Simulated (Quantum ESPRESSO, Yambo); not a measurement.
# Excitons of CdTe (F-43m): kernels and approximations, part 3 of 3

Aim: the absorption spectrum of CdTe (F-43m) with electron-hole interaction, and what each part of the kernel does.

Quantum ESPRESSO 7.5 and Yambo 5.3.0; PBE and many-body steps on it, plane waves. Known limits of the many-body steps: not at the basis limit; no spin-orbit coupling; coarse k mesh; bindings not settled in the k mesh.

So far. Step 9 (Finite momentum (q 3)): The lowest state lies at 2.248 eV.

### 12. Empty states on the mesh, 6×6×6 mesh, 93 bands

This step: Quantum ESPRESSO 7.5; DFT, PBE, plane waves, norm-conserving pseudopotentials.

pw.in reads:

```
&control
  calculation = 'nscf'
  prefix = 'x'
  outdir = 'o'
  pseudo_dir = 'pseudo'
/
&system
  ibrav = 0
  nat = 2
  ntyp = 2
  ecutwfc = 94.0
  nbnd = 93
  force_symmorphic = .true.
/
&electrons
  conv_thr = 1e-9
  electron_maxstep = 80
  diago_full_acc = .true.
  diago_thr_init = 5e-6
/
ATOMIC_SPECIES
  Cd 112.41 Cd.upf
  Te 127.6 Te.upf
CELL_PARAMETERS angstrom
  0.0000000000 3.2400000000 3.2400000000
  3.2400000000 0.0000000000 3.2400000000
  3.2400000000 3.2400000000 0.0000000000
ATOMIC_POSITIONS crystal
  Cd 0.0000000000 0.0000000000 0.0000000000
  Te 0.2500000000 0.2500000000 0.2500000000
K_POINTS automatic
  6 6 6 0 0 0
```

Command:

```console
> OMP_NUM_THREADS=1 mpirun -n 4 pw.x -nk 4 -in pw.in > pw.out
```

What it wrote:

```text
[banner, memory and clock lines left out]
Program PWSCF v.7.5 starts

     Atomic positions and unit cell read from directory:
     o/x.save/

     Message from routine setup:
     using ibrav=0 with symmetry is DISCOURAGED, use correct ibrav instead

     G-vector sticks info

     bravais-lattice index     =            0
     lattice parameter (alat)  =       8.6588  a.u.
     unit-cell volume          =     459.0517 (a.u.)^3
     number of atoms/cell      =            2
     number of atomic types    =            2
     number of electrons       =        44.00
[...]
59.2979  60.3861  61.7533  61.7533  61.8076

          k = 0.2357 0.2357-0.2357 (  7072 PWs)   bands (ev):

  -150.4559-100.4824-100.4824-100.4824 -93.9054 -54.9602 -54.9602 -54.9602
[...]
49.3359  50.7498  50.9235  50.9235  51.1554  52.5811  52.5811  53.3038
    54.1914  54.1914  55.6075  55.6075  56.4552  56.9896  56.9896  57.2267
    59.5275  59.6007  59.6007  59.7143  61.5885

          k =-0.3536-0.3536 0.3536 (  7120 PWs)   bands (ev):

     [... further k-points ...]

     highest occupied, lowest unoccupied level (ev):     8.2696    9.0401

     XML data file, pseudopotentials, collected wavefunctions
```

The job ended after 34 s (4 MPI ranks of Arm Neoverse V1, shared host; peak memory 0.47 GiB; 2.2 min of CPU time).

This step gave:

- gap: 0.7705 eV
- k of the valence top: 0, 0, 0
- k of the conduction bottom: 0, 0, 0
- least direct gap: 0.7705 eV
- k points computed: 16
- lowest point of the top converged band, above the valence top: 51.4726 eV

On this mesh the gap is 0.770 eV.

### 13. Conversion and set-up

This step: Yambo 5.3.0; conversion and set-up on PBE, plane waves, norm-conserving pseudopotentials.

Command:

```console
> (cd o/x.save; p2y > p2y.log; mv SAVE ../..); yambo > setup.log
```

What it wrote:

```text
 Yambo, version 5.3.0

 [02] CORE Variables Setup
 =========================

  [02.01] Unit cells
  ==================

  Cell kind             :  FCC
  Atoms in the cell     :  Cd  Te
  number of Cd atoms    :  1
  number of Te atoms    :  1

  List of atomic masses
  Mass of Cd    :  112.4100
  Mass of Te    :  127.6000

  List of atomic coordinates    : [cc]
  Cd1       :  0.000000  0.000000  0.000000  order 1
  Te1       :  3.061356  3.061356  3.061356  order 2

  Alat factors          :  6.122713  6.122713  6.122713 [a.u.]
  Direct lattice volume :  459.0517 [a.u.]
[...]
Q [ 1]         [rlu]:  0.000000  0.000000  0.000000
 Q [ 2]         [rlu]: -0.71869E-18 -0.71869E-18  0.16667
 Q [ 3]         [rlu]: -0.14374E-17 -0.14374E-17  0.33333
[...]
Q [ 8]         [rlu]:  0.68355E-16  0.16667     -0.33333
 Q [ 9]         [rlu]:  0.14374E-17  0.16667     -0.16667
 Q [10]         [rlu]: -0.28418E-17  0.33333      0.33333
     [... 4 further rows ...]
 Q [15]         [rlu]:  0.166667  0.333333 -0.333333
 Q [16]         [rlu]:  0.166667 -0.500000 -0.333333

  [03.01] X indexes
  =================

   [03.01.01] Sigma indexes
   ========================

 [06] Game Over & Game summary
```

### 14. k mesh (6×6×6)

This step: Bethe-Salpeter equation on PBE with a scissors shift, plane waves, norm-conserving pseudopotentials.

bse11.in reads:

```
optics
bss
bse
em1s
dipoles
rim_cut
RandQpts= 1000000
RandGvec= 1 RL
Chimod= "HARTREE"
BSKmod= "SEX"
BSEmod= "resonant"
BSSmod= "d"
BSENGexx= 30 Ry
BSENGBlk= 4 Ry
% BSEQptR
 1 | 1 |
%
% BSEBands
 20 | 27 |
%
% BEnRange
 0 | 5 | eV
%
% BDmRange
 0.1 | 0.1 | eV
%
BEnSteps= 101
% BLongDir
 1 | 0 | 0 |
%
% BndsRnXs
 1 | 93 |
%
NGsBlkXs= 4 Ry
% LongDrXs
 1 | 1 | 1 |
%
% KfnQP_E
 0.789 | 1.0 | 1.0 |
%
WRbsWF
```

Command:

```console
> OMP_NUM_THREADS=1 mpirun -n 4 yambo -F bse11.in -J bse11 -C bse11 > bse11.log
```

What it wrote:

```text
 Yambo, version 5.3.0

 [02] CORE Variables Setup
 =========================

  [... cell, symmetries and grids as in the set-up ...]

  [02.05] Energies & Occupations
  ==============================

  [X] === General ===
  [X] Electronic Temperature                        :  0.000000  0.000000 [eV K]
  [X] Bosonic    Temperature                        :  0.000000  0.000000 [eV K]
  [X] Finite Temperature mode                       : no
  [X] El. density                                   :  0.64683E+24 [cm-3]
[...]
[08.01.04] Independent Particles properties @q1
   ===============================================

   ==========================================================

   [BSE] Exchange components :  1291
   [BSE] Correlation components :   65  283

    [08.01.05.01] Screened interaction header I/O
    =============================================

    [08.01.05.02] Main kernel loop
    ==============================

    [08.01.05.03] Wave-Function Phases
    ==================================

    [BSE] WF phases found       :  67.41536 [o/o]

   [08.01.06] BSE solver(s) @q1
   ============================

   [08.01.07] Diago Solver @q1
   ===========================

 [11] Game Over & Game summary
```

Numbers from this step:

| Item | Value |
| --- | --- |
| transitions in the window | 3240 |
| direct gap of the transition levels | 1.559 eV |
| lowest state | 1.446 eV |
| first strong exciton (over a fiftieth of the strongest listed) | 1.446 eV |
| binding of the lowest state below the direct gap | 0.1131 eV |
| Coulomb term of one mesh cell | 0.1314 eV |

The binding is 0.86 times the screened Coulomb term of one mesh cell (0.13 eV), so it is not shown settled.

The lowest state lies at 1.446 eV, 0.113 eV under the direct gap.

### 15. The runs together

```tsv
run	mesh	transitions	broadening (eV)	direct gap (eV)	lowest state (eV)	binding (eV)	mesh cell's term (eV)	tallest peak (eV)	height
excitons	4×4×4	960	0.1	1.559	1.475	0.084	0.101	1.50	69.0
triplet (no exchange term)	4×4×4	960	0.1	1.559	1.460	0.099	0.101	-	-
beyond Tamm-Dancoff	4×4×4	960	0.1	1.559	1.474	0.085	0.101	1.45	68.0
finite momentum (q 2)	4×4×4	960	0.1	-	1.903	-	-	4.45	9.84
finite momentum (q 3)	4×4×4	960	0.1	-	2.248	-	-	-	-
RPA with local fields (no direct term)	4×4×4	960	0.1	1.559	-	-	-	1.55	60.0
k mesh (6×6×6)	6×6×6	3240	0.1	1.559	1.446	0.113	0.131	1.45	22.0
```

### 16. Summary of results

```
excitons                               : lowest state 1.475 eV (not settled in the k mesh)
triplet (no exchange term)             : lowest state 1.460 eV (not settled in the k mesh)
beyond Tamm-Dancoff                    : lowest state 1.474 eV (not settled in the k mesh)
finite momentum (q 2)                  : lowest state 1.903 eV (not settled in the k mesh)
finite momentum (q 3)                  : lowest state 2.248 eV (not settled in the k mesh)
RPA with local fields (no direct term) : tallest peak 1.6 eV
k mesh (6×6×6)                         : lowest state 1.446 eV (not settled in the k mesh)
```

On the 4×4×4 mesh the lowest exciton lies at 1.475 eV, 0.084 eV below the direct gap; one cell of the mesh carries a screened Coulomb term of 0.10 eV, so this binding is not shown settled. Triplet (no exchange term), against «excitons (4×4×4)»: the lowest state moves by −0.015 eV (keys changed: BSENGexx, BEnRange and BEnSteps). Triplets are dark. Beyond Tamm-Dancoff, against «excitons (4×4×4)»: the lowest state stays within 0.01 eV (keys changed: BSEmod, BEnRange and BEnSteps). Finite momentum (q 2), against «excitons (4×4×4)»: the lowest state moves by +0.428 eV (keys changed: BSEQptR, BEnRange and BEnSteps). Finite momentum (q 3), against «excitons (4×4×4)»: the lowest state moves by +0.773 eV (keys changed: BSEQptR, BEnRange and BEnSteps). RPA with local fields (no direct term), against «excitons (4×4×4)»: the tallest peak goes from 1.50 eV to 1.55 eV (keys changed: BSKmod, BSSmod and BSHayTrs). k mesh (6×6×6), against «excitons (4×4×4)»: the lowest state moves by −0.029 eV (keys changed: BndsRnXs, NGsBlkXs, BSENGBlk, BEnRange, BEnSteps and the mesh). Lines within a few meV of each other can be one level split by numerical noise, or distinct levels. Screening is static and electronic alone, and only transitions inside the band window count. The many-body steps are scalar-relativistic: spin-orbit coupling is not in them.

[Paths, hosts, dates, memory and timing lines, banners, echoed tables and standing remarks are left out of the program output.]

[Logs are printed without paths, hosts, clocks, repeated set-up lines and the standing remarks that a program may print on its own settings, such as how far it seeks lower states.]

[Runs of the session that timed out or met a known fault of the program may be left out.]

[Hosts, paths, dates, database ids (printed as entryN), source tags and the programs' standing remarks are cut or masked in the printed files.]
